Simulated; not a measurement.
# Band gap of KBaCeBiO6 (F-43m) from density functionals to GW

Which level of theory is worth its cost for the gap of KBaCeBiO6 (F-43m)?

Calculated with an electronic-structure code; density functionals, hybrids and G0W0, plane waves, PAW.

In doubt: a part-filled 4f shell, where there is one, can sit in one of many states (step 5), so energies may not be the lowest and differences between runs may mislead; derivatives with an open 4f shell can jump between states (step 5), which bears on forces and vibrations.

### 1. The structure

The structure is cubic, space group F-43m (No. 216). The conventional cell has a = 8.728 Å, b = 8.728 Å, c = 8.728 Å, α = 90.00°, β = 90.00°, γ = 90.00°. Nearest to K lie 12 O at 3.09 Å. Ba has 12 O at 3.09 Å nearest. Nearest to Ce lie 6 O at 2.22 Å. Nearest to Bi lie 6 O at 2.14 Å. Nearest to O lie 1 Bi at 2.14 Å and 1 Ce at 2.22 Å and 2 Ba at 3.09 Å and 2 K at 3.09 Å. Farther neighbours and most contacts between anions are not listed.

As a file:

```cif
data_structure
_symmetry_space_group_name_H-M 'F-43m'
_symmetry_Int_Tables_number 216
_cell_length_a 8.7280
_cell_length_b 8.7280
_cell_length_c 8.7280
_cell_angle_alpha 90.000
_cell_angle_beta 90.000
_cell_angle_gamma 90.000
_cell_volume 664.87
loop_
_atom_site_label
_atom_site_type_symbol
_atom_site_symmetry_multiplicity
_atom_site_Wyckoff_symbol
_atom_site_fract_x
_atom_site_fract_y
_atom_site_fract_z
_atom_site_occupancy
K1 K 4 c 0.25000 0.25000 0.25000 1
Ba1 Ba 4 d 0.25000 0.25000 0.75000 1
Ce1 Ce 4 b 0.50000 0.00000 0.00000 1
Bi1 Bi 4 a 0.00000 0.00000 0.00000 1
O1 O 24 f 0.24534 0.00000 0.00000 1
```

The cell and positions are those that the Materials Project relaxed with its own functionals (PBE, PBE+U or r2SCAN), kept fixed. At the settings of the band run the largest force is still 0.13 eV/Å. Spin-orbit coupling is left out unless a step names it.

### 2. LDA on the 6×6×6 mesh

This step: DFT, LDA, plane waves, PAW; PAW set soft_1.

Contents of input.yaml:

```yaml
crystal:
  lattice:
    - [0.0, 4.3639834, 4.3639834]
    - [4.3639834, 0.0, 4.3639834]
    - [4.3639834, 4.3639834, 0.0]
  atoms:
    - { symbol: K, position: [0.75, 0.75, 0.75] }
    - { symbol: Ba, position: [0.25, 0.25, 0.25] }
    - { symbol: Ce, position: [0.5, 0.5, 0.5] }
    - { symbol: Bi, position: [0.0, 0.0, 0.0] }
    - { symbol: O, position: [0.75466446, 0.24533554, 0.24533554] }
    - { symbol: O, position: [0.24533554, 0.75466446, 0.75466446] }
    - { symbol: O, position: [0.75466446, 0.75466446, 0.24533554] }
    - { symbol: O, position: [0.24533554, 0.24533554, 0.75466446] }
    - { symbol: O, position: [0.24533554, 0.75466446, 0.24533554] }
    - { symbol: O, position: [0.75466446, 0.24533554, 0.75466446] }
kpoints:
  mp_grid: { grid: [6, 6, 6] }
  band_path:
    path:
      - [0.0, 0.0, 0.0]
      - [-0.5, -0.5, 0.0]
      - [-0.375, -0.375, 0.25]
      - [-0.375, 0.0, 0.375]
      - [0.0, 0.0, 0.5]
      - [-0.5, -0.25, 0.25]
    npoints: 1
hamiltonian:
  xc: lda
  pseudopotentials: { kind: paw, paw: { folder: soft_1 }, xc_functional: pbe }
scf:
  occupations: { method: fixed }
  n_extra_bands: 7
output:
  eigenvalues: true
  forces: true
  stress: true
```

Started as:

```console
> dft run input.yaml --threads 2 --pin off --max-ram 92160MiB --backend cuda --events-out ev --progress --plain --runs-dir out --devices 1 --max-vram 13GiB
```

Numbers of over 12 decimals in the logs are rounded to 6 here.

The program printed:

```text
scf.n_extra_bands = 7 over 41 filled bands (N_el = 82.0): the run solves 48 bands
GPUs: using 1 of 1 available (devices: 1).
Engine: dft, x86_64-unknown-linux-gnu
Pseudopotentials: kind: paw
Pseudopotential: K, paw, valence charge 9, recommended cutoff 420 eV (normal), soft_1/K.paw
Pseudopotential: Ba, paw, valence charge 10, recommended cutoff 420 eV (normal), soft_1/Ba.paw
Pseudopotential: Ce, paw, valence charge 12, recommended cutoff 420 eV (normal), soft_1/Ce.paw
Pseudopotential: Bi, paw, valence charge 15, recommended cutoff 420 eV (normal), soft_1/Bi.paw
Pseudopotential: O, paw, valence charge 6, recommended cutoff 420 eV (normal), soft_1/O.paw
Functional definition: SPW92
  exchange = slater_x
  correlation = pw_c
device memory: the entry about to start is reckoned to put 3.2 GiB on a device that reports 41.5 GiB free (of which the cap on the GPU budget leaves the run 13.0 GiB)
GPU FFT provider: cuFFT
GPU libraries: cuBLAS 13.8.2, cuFFT 12.4.0, cuSOLVER 12.3.4
Crystal: 10 atoms, lattice volume = 166.218 Å³
Basis set: ecut = 420 eV, 3287 PW (Γ)
Bands: 48, of which v1, the nominal top of the filled ones, is band 41 counted from 1 (40 counted from 0)
Symmetry: 24 space group operations
Space group: F-43m (ITA 216), of the structure as read, at distance tolerance 5.5e-5 Å
k-points: 16 of 216 (time reversal used)
Non-local potential: K, projectors of the file, l = 0: 3, l = 1: 2, l = 2: 2
Non-local potential: Ba, projectors of the file, l = 0: 3, l = 1: 2, l = 2: 2, l = 3: 2
Non-local potential: Ce, projectors of the file, l = 0: 3, l = 1: 2, l = 2: 2, l = 3: 3
Non-local potential: Bi, projectors of the file, l = 0: 2, l = 1: 2, l = 2: 2, l = 3: 1
Non-local potential: O, projectors of the file, l = 0: 2, l = 1: 2, l = 2: 1
PAW form: soft (Blöchl's): semilocal exchange-correlation on the pseudo side does not see the compensation charge
PAW frozen core: K, regenerated for the run's functional, and the local potential with it (the file was generated under x = pbe(κ = 0.804, μ = 0.219515), c = pbe(β = 0.066725))
PAW frozen core: Ba, regenerated for the run's functional, and the local potential with it (the file was generated under x = pbe(κ = 0.804, μ = 0.219515), c = pbe(β = 0.066725))
PAW frozen core: Ce, regenerated for the run's functional, and the local potential with it (the file was generated under x = pbe(κ = 0.804, μ = 0.219515), c = pbe(β = 0.066725))
PAW frozen core: Bi, regenerated for the run's functional, and the local potential with it (the file was generated under x = pbe(κ = 0.804, μ = 0.219515), c = pbe(β = 0.066725))
PAW frozen core: O, regenerated for the run's functional, and the local potential with it (the file was generated under x = pbe(κ = 0.804, μ = 0.219515), c = pbe(β = 0.066725))
PAW one-centre angular grid: K, 110 points (default); XC on 64 Gauss nodes
PAW one-centre angular grid: Ba, 194 points (default); XC on 64 Gauss nodes
PAW one-centre angular grid: Ce, 590 points (default); XC on 64 Gauss nodes
PAW one-centre angular grid: Bi, 590 points (default); XC on 64 Gauss nodes
PAW one-centre angular grid: O, 110 points (default); XC on 64 Gauss nodes
Initial density: superposition of atomic densities (chi_scale 0.1, normalization cell, long waves kept (reshape's long-wave potential 0.01 eV rms))
Initial wavefunctions: pseudopotential atomic-orbital guess
GPU buffer pool allocated for 91125 grid points (all kernels)
GPU transforms: local potential and band sums: pruned to the plane-wave sphere, on 45×45×45
Functional: x = slater, c = lda
SCF iter   1: F=—  HF=-29107.377321 eV  |F-HF|=—  |Δ(HF+E_count)|=         —  Δρ=2.57e-1  dr2=1.92e2  ethr=3.10e-3  ⟨swp⟩=4.1  Hψ=2752  notcnv=0  defer=42
preconditioner: auto → Resta (q_TF=auto, 2.425 Å⁻¹)  ε∞=7.7  [insulator: Δε(μ)=0.000 eV  Ē_g=9.718 eV  n_scr=50 (ndim 8)  ℏωp=25.1 eV  f_vac=0.000  ε∞_Penn≈7.7]
[...]
SCF iter   6: F=—  HF=-29107.212836 eV  |F-HF|=—  |Δ(HF+E_count)|=    1.24e0  Δρ=8.56e-2  dr2=1.65e1  ethr=3.10e-3  ⟨swp⟩=5.4  Hψ=2762  notcnv=0  defer=60
SCF iter   7: F=—  HF=-29104.347562 eV  |F-HF|=—  |Δ(HF+E_count)|=    2.87e0  Δρ=7.01e-2  dr2=1.15e1  ethr=3.10e-3  ⟨swp⟩=3.4  Hψ=1698  notcnv=0  defer=65
SCF iter   8: F=—  HF=-29102.233082 eV  |F-HF|=—  |Δ(HF+E_count)|=    2.11e0  Δρ=5.32e-2  dr2=6.68e0  ethr=3.10e-3  ⟨swp⟩=4.0  Hψ=2044  notcnv=0  defer=73
SCF iter   9: F=—  HF=-29101.293486 eV  |F-HF|=—  |Δ(HF+E_count)|=   9.40e-1  Δρ=4.12e-2  dr2=4.01e0  ethr=3.10e-3  ⟨swp⟩=3.9  Hψ=1639  notcnv=0  defer=66
SCF iter  10: F=—  HF=-29100.371890 eV  |F-HF|=—  |Δ(HF+E_count)|=   9.22e-1  Δρ=9.70e-3  dr2=2.03e-1  ethr=3.10e-3  ⟨swp⟩=3.9  Hψ=2059  notcnv=0  defer=65
SCF iter  11: F=—  HF=-29100.415927 eV  |F-HF|=—  |Δ(HF+E_count)|=   4.40e-2  Δρ=1.76e-2  dr2=7.59e-1  ethr=2.48e-4  ⟨swp⟩=4.9  Hψ=2302  notcnv=0  defer=72
SCF iter  12: F=—  HF=-29100.345836 eV  |F-HF|=—  |Δ(HF+E_count)|=   7.01e-2  Δρ=4.81e-3  dr2=5.73e-2  ethr=2.48e-4  ⟨swp⟩=4.3  Hψ=1320  notcnv=0  defer=62
SCF iter  13: F=—  HF=-29100.340186 eV  |F-HF|=—  |Δ(HF+E_count)|=   5.65e-3  Δρ=7.85e-4  dr2=1.52e-3  ethr=6.98e-5  ⟨swp⟩=4.3  Hψ=1347  notcnv=0  defer=69
SCF iter  14: F=—  HF=-29100.340035 eV  |F-HF|=—  |Δ(HF+E_count)|=   1.51e-4  Δρ=5.36e-4  dr2=7.10e-4  ethr=1.86e-6  ⟨swp⟩=2.9  Hψ=1023  notcnv=0  defer=77
SCF iter  15: F=—  HF=-29100.340166 eV  |F-HF|=—  |Δ(HF+E_count)|=   1.31e-4  Δρ=7.73e-4  dr2=1.47e-3  ethr=8.66e-7  ⟨swp⟩=2.5  Hψ=918  notcnv=0  defer=77
SCF iter  16: F=—  HF=-29100.340014 eV  |F-HF|=—  |Δ(HF+E_count)|=   1.51e-4  Δρ=7.39e-5  dr2=1.50e-5  ethr=8.66e-7  ⟨swp⟩=3.6  Hψ=1665  notcnv=0  defer=77
SCF iter  17: F=—  HF=-29100.340097 eV  |F-HF|=—  |Δ(HF+E_count)|=   8.28e-5  Δρ=3.94e-6  dr2=4.99e-8  ethr=1.22e-10  ⟨swp⟩=13.1  Hψ=5054  notcnv=0
SCF iter  18: F=-29100.340097 eV  HF=-29100.340097 eV  |F-HF|=5.78e-9  |Δ(HF+E_count)|=   1.61e-8  Δρ=2.03e-6  dr2=7.35e-9  ethr=6.09e-11  ⟨swp⟩=2.0  Hψ=2556  notcnv=0
SCF 1 converged in 18 iterations: F = -29100.340097 eV  dr2 = 7.35e-9
[...]
device memory: the entry about to start is reckoned to put 2.3 GiB on a device that reports 52.0 GiB free (of which the cap on the GPU budget leaves the run 13.0 GiB)
NSCF: frozen V_eff on 6 k-points
SCF converged after 18 iterations
Free energy (F): -29100.340097 eV
Harris-Foulkes:  -29100.340097 eV  (|F-HF|=5.78e-9)
Internal energy: -29100.340097 eV  (E = F + TS)
E sigma→0 (E₀):  -29100.340097 eV
Fermi energy:    7.194038 eV
--- Per-component energies (eV) ---
  E_band       = -273.768804
  E_kinetic    = 1904.518686
  E_local      = -4762.172549  (includes V_loc(G=0)·N_el)
  E_nonlocal   = 955.637112
  E_hartree    = 1745.204761
  E_xc         = -1045.810168
  E_vxc        = -1136.009867  (∫ρ·V_xc dr)
  E_paw        = -22431.502849  (= ΣΔE_a)
  E_vpaw       = -726.155233  (= ΣTr[D̂ρ^β])
  E_aug_tail   = 0.004908  (compensation charges beyond the density's cutoff)
  E_ewald      = -5467.771251
  E_core_change = 1.551254  (= ΣΔE_core)
  E_smearing   = -0.000000  (= −TS)
  E_closure    = -0.000000  (closes the sum)
  Σ components = -29100.340097   (vs F -29100.340097, Δ=0.00e0)
--- Forces (eV/Å), atoms counted from 1 ---
  atom   1  K      0.00000000    -0.00000000    -0.00000000
  atom   2  Ba    -0.00000000     0.00000000     0.00000000
  atom   3  Ce     0.00000000    -0.00000000    -0.00000000
  atom   4  Bi    -0.00000000     0.00000000    -0.00000000
  atom   5  O     -0.17309781     0.00000000    -0.00000000
  atom   6  O      0.17309781    -0.00000000    -0.00000000
  atom   7  O      0.00000000    -0.00000000     0.17309781
  atom   8  O     -0.00000000     0.00000000    -0.17309781
  atom   9  O     -0.00000000    -0.17309781     0.00000000
  atom  10  O      0.00000000     0.17309781    -0.00000000
  max |Σ_I F_I| component: 1.04e-17 eV/Å
--- Stress (GPa, compression-positive) ---
       -8.254576       0.000000      -0.000000
       -0.000000      -8.254576       0.000000
       -0.000000       0.000000      -8.254576
  P = ⅓ Tr σ = -8.2546 GPa (-82.546 kbar)
--- Band table (eV; the first three rows and the last of 16) ---
  k-point 0: bands = [... 37 lower, 6.2395, 7.1940, 7.1940, 7.1940, 9.2091, 9.2593, 9.5070, 9.5070, ... 3 higher]
  k-point 1: bands = [... 37 lower, 6.2574, 7.1041, 7.1041, 7.1212, 9.0956, 9.2254, 9.4961, 9.4961, ... 3 higher]
  k-point 2: bands = [... 37 lower, 6.3879, 6.9358, 6.9358, 6.9407, 8.9742, 9.2249, 9.4781, 9.4781, ... 3 higher]
  k-point 15: bands = [... 37 lower, 6.3193, 6.3297, 6.6688, 7.0469, 8.7939, 9.2282, 9.4510, 9.4638, ... 3 higher]
```

Wall time 12 s (1 × NVIDIA H100 80GB HBM3 (shared by 6 runs) with 2 threads of AMD EPYC 7R13 (Zen 3), shared host); peak memory 0.99 GiB; 16 s of CPU time.

The column dr2 measures how far the density is from self-consistency, as an energy; F and HF (Harris–Foulkes) agree once it is small.

Numbers from this step:

- pressure: -8.255 GPa
- gap: 1.488 eV
- valence top at: Γ
- conduction bottom at: X
- least direct gap: 1.518 eV

The gap is indirect, with the least direct gap 0.03 eV higher. The pressure of -8 GPa says that this functional would shrink the cell; it is kept.

### 3. PBEsol on the 6×6×6 mesh

This step: DFT, PBEsol, plane waves, PAW; PAW set soft_1.

Changes to input.yaml since step 2:

```diff
@@ -28,3 +28,3 @@
 hamiltonian:
-  xc: lda
+  xc: pbesol
   pseudopotentials: { kind: paw, paw: { folder: soft_1 }, xc_functional: pbe }
@@ -37 +37,5 @@
   stress: true
+  write_density: true
+  write_potential: true
+  elf: true
+  volumetric_format: npy
```

The program printed:

```text
[...]
GPUs: using 1 of 1 available (devices: 1).
[...]
GPU FFT provider: cuFFT
GPU libraries: cuBLAS 13.8.2, cuFFT 12.4.0, cuSOLVER 12.3.4
Crystal: 10 atoms, lattice volume = 166.218 Å³
Basis set: ecut = 420 eV, 3287 PW (Γ), exchange–correlation on 90×90×90 points (8 copies of the dense FFT grid, shifted against one another)
Bands: 48, of which v1, the nominal top of the filled ones, is band 41 counted from 1 (40 counted from 0)
Symmetry: 24 space group operations
[...]
k-points: 16 of 216 (time reversal used)
[...]
GPU buffer pool allocated for 91125 grid points (all kernels)
[...]
SCF iter   1: F=—  HF=-29486.806391 eV  |F-HF|=—  |Δ(HF+E_count)|=         —  Δρ=2.01e-1  dr2=1.23e2  ethr=3.10e-3  ⟨swp⟩=4.1  Hψ=2771  notcnv=0  defer=36
[...]
atom   5  O     -0.13523184     0.00000000     0.00000000
  atom   6  O      0.13523184    -0.00000000     0.00000000
  atom   7  O      0.00000000    -0.00000000     0.13523184
  atom   8  O     -0.00000000     0.00000000    -0.13523184
  atom   9  O     -0.00000000    -0.13523184     0.00000000
  atom  10  O      0.00000000     0.13523184    -0.00000000
  max |Σ_I F_I| component: 6.94e-17 eV/Å
--- Stress (GPa, compression-positive) ---
       -4.988295      -0.000000      -0.000000
       -0.000000      -4.988295       0.000000
       -0.000000       0.000000      -4.988295
  P = ⅓ Tr σ = -4.9883 GPa (-49.883 kbar)
--- Band table (eV; the first three rows and the last of 16) ---
  k-point 0: bands = [... 37 lower, 6.4884, 7.4370, 7.4370, 7.4370, 9.4911, 9.5625, 9.7861, 9.7861, ... 3 higher]
  k-point 1: bands = [... 37 lower, 6.5068, 7.3484, 7.3484, 7.3646, 9.3898, 9.5040, 9.7753, 9.7753, ... 3 higher]
  k-point 2: bands = [... 37 lower, 6.6349, 7.1834, 7.1834, 7.1847, 9.2604, 9.5027, 9.7575, 9.7575, ... 3 higher]
  k-point 15: bands = [... 37 lower, 6.5690, 6.5814, 6.9178, 7.2916, 9.0790, 9.5056, 9.7305, 9.7432, ... 3 higher]
[key lines of the parts left out:]
SCF converged after 18 iterations
Free energy (F): -29480.473520 eV
Fermi energy:    7.437044 eV
```

Run time: 19 s. Hardware: 1 × NVIDIA H100 80GB HBM3 (shared by 6 runs) with 2 threads; peak memory 1 GiB; 18 s of CPU time.

This step gave:

| Item | Value |
| --- | --- |
| pressure | -4.988 GPa |
| gap | 1.533 eV |
| valence top at | Γ |
| conduction bottom at | X |
| least direct gap | 1.562 eV |

The gap stands +0.05 eV against LDA.

### 4. PBE on the 6×6×6 mesh

This step: DFT, PBE, plane waves, PAW; PAW set soft_1.

input.yaml, the sections that differ from step 3:

```yaml
kpoints:
  mp_grid: { grid: [6, 6, 6] }
  band_path:
    path:
      - [[0.0, 0.0, 0.0], [-0.5, -0.5, 0.0], [-0.375, -0.375, 0.25]]
      - [[-0.375, 0.0, 0.375], [0.0, 0.0, 0.0], [0.0, 0.0, 0.5], [-0.5, -0.25, 0.25], [-0.5, -0.5, 0.0]]
    npoints: 10
hamiltonian:
  xc: pbe
  pseudopotentials: { kind: paw, paw: { folder: soft_1 } }
scf:
  occupations: { method: fermi_dirac, width: 0.02 }
  n_extra_bands: 7
# crystal, output: as in step 3
```

The program printed:

```text
[...]
GPUs: using 1 of 1 available (devices: 1).
[...]
GPU FFT provider: cuFFT
GPU libraries: cuBLAS 13.8.2, cuFFT 12.4.0, cuSOLVER 12.3.4
Crystal: 10 atoms, lattice volume = 166.218 Å³
Basis set: ecut = 420 eV, 3287 PW (Γ), exchange–correlation on 90×90×90 points (8 copies of the dense FFT grid, shifted against one another)
[...]
k-point 0: bands = [... 37 lower, 6.6475, 7.5809, 7.5809, 7.5809, 9.6469, 9.7603, 9.9367, 9.9367, ... 3 higher]
  k-point 1: bands = [... 37 lower, 6.6659, 7.4947, 7.4947, 7.5098, 9.5686, 9.6562, 9.9264, 9.9264, ... 3 higher]
  k-point 2: bands = [... 37 lower, 6.7925, 7.3332, 7.3344, 7.3344, 9.4243, 9.6541, 9.9092, 9.9092, ... 3 higher]
  k-point 15: bands = [... 37 lower, 6.7310, 6.7435, 7.0743, 7.4388, 9.2517, 9.6567, 9.8834, 9.8955, ... 3 higher]
[key lines of the parts left out:]
SCF converged after 10 iterations
Free energy (F): -29874.235578 eV
Fermi energy:    8.381586 eV
P = ⅓ Tr σ = -0.7958 GPa (-7.958 kbar)
```

Wall time 8.5 s (1 × NVIDIA H100 80GB HBM3 (shared by 6 runs) with 2 threads); peak memory 1 GiB; 10 s of CPU time.

Numbers from this step:

```
pressure             : -0.7958 GPa
gap                  : 1.576 eV
valence top at       : Γ
conduction bottom at : X
least direct gap     : 1.605 eV
```

The gap stands +0.09 eV against LDA.

### 5. PBE+SOC on the 6×6×6 mesh

Spin-orbit coupling can split or shift the edges; a non-collinear run measures by how much.

This step: DFT, PBE with spin-orbit coupling, plane waves, PAW; PAW set soft_1.

input.yaml, the sections that differ from step 4:

```yaml
kpoints:
  mp_grid: { grid: [6, 6, 6] }
  band_path:
    path:
      - [0.0, 0.0, 0.0]
      - [-0.5, -0.5, 0.0]
      - [-0.375, -0.375, 0.25]
      - [-0.375, 0.0, 0.375]
      - [0.0, 0.0, 0.5]
      - [-0.5, -0.25, 0.25]
    npoints: 1
hamiltonian:
  xc: pbe
  pseudopotentials: { kind: paw_fr, paw: { folder: soft_1 } }
scf:
  occupations: { method: fixed }
  n_extra_bands: 14
magnetization:
  noncollinear: true
  spin_orbit: true
# crystal, output: as in step 4
```

The program printed:

```text
[...]
GPUs: using 1 of 1 available (devices: 1).
[...]
non-collinear run that drives no moment, with spin-orbit: no starting moment large enough to seed its density (crystal.atoms[].spin), no starting occupations that ask for one, no magnetisation constraint and no magnetic field, so the semilocal B_xc is pinned to zero
[...]
k-point 0: bands = [... 78 lower, 7.5700, 7.5700, 7.5700, 7.5700, 9.5726, 9.5726, 9.7803, 9.7803, ... 10 higher]
  k-point 1: bands = [... 78 lower, 7.4907, 7.4915, 7.4955, 7.4955, 9.5530, 9.5530, 9.5852, 9.5852, ... 10 higher]
  k-point 2: bands = [... 78 lower, 7.3184, 7.3184, 7.3699, 7.3708, 9.4101, 9.4101, 9.5749, 9.5749, ... 10 higher]
  k-point 15: bands = [... 78 lower, 7.0551, 7.0686, 7.4218, 7.4262, 9.2598, 9.2601, 9.5675, 9.5738, ... 10 higher]
[key lines of the parts left out:]
SCF converged after 19 iterations
Magnetization: |M| = 0.0000 μB,  M = (+0.0000, +0.0000, +0.0000) μB
Free energy (F): -29926.457112 eV
Fermi energy:    7.569971 eV
P = ⅓ Tr σ = -0.8535 GPa (-8.535 kbar)
```

Elapsed: 19 s, on 1 × NVIDIA H100 80GB HBM3 (shared by 6 runs) with 2 threads; peak memory 1.3 GiB; 27 s of CPU time.

This step gave:

```yaml
pressure: -0.8535 GPa
gap: 1.614 eV
valence_top_at: Γ
conduction_bottom_at: X
least_direct_gap: 1.648 eV
```

The gap stands +0.04 eV against PBE.

(Part 1 of 2 ends here.)

[Paths, hosts, dates, memory and timing lines, banners, echoed tables and standing remarks are left out of the program output.]

[Logs are printed without paths, hosts, clocks, repeated set-up lines and the standing remarks that a program may print on its own settings, such as how far it seeks lower states.]

[Runs of the session that timed out or met a known fault of the program may be left out.]

[Cells called generated may have been cut or substituted from an entry of the Crystallography Open Database or the Materials Project.]

[Hosts, paths, dates, database ids (printed as entryN), source tags and the programs' standing remarks are cut or masked in the printed files.]
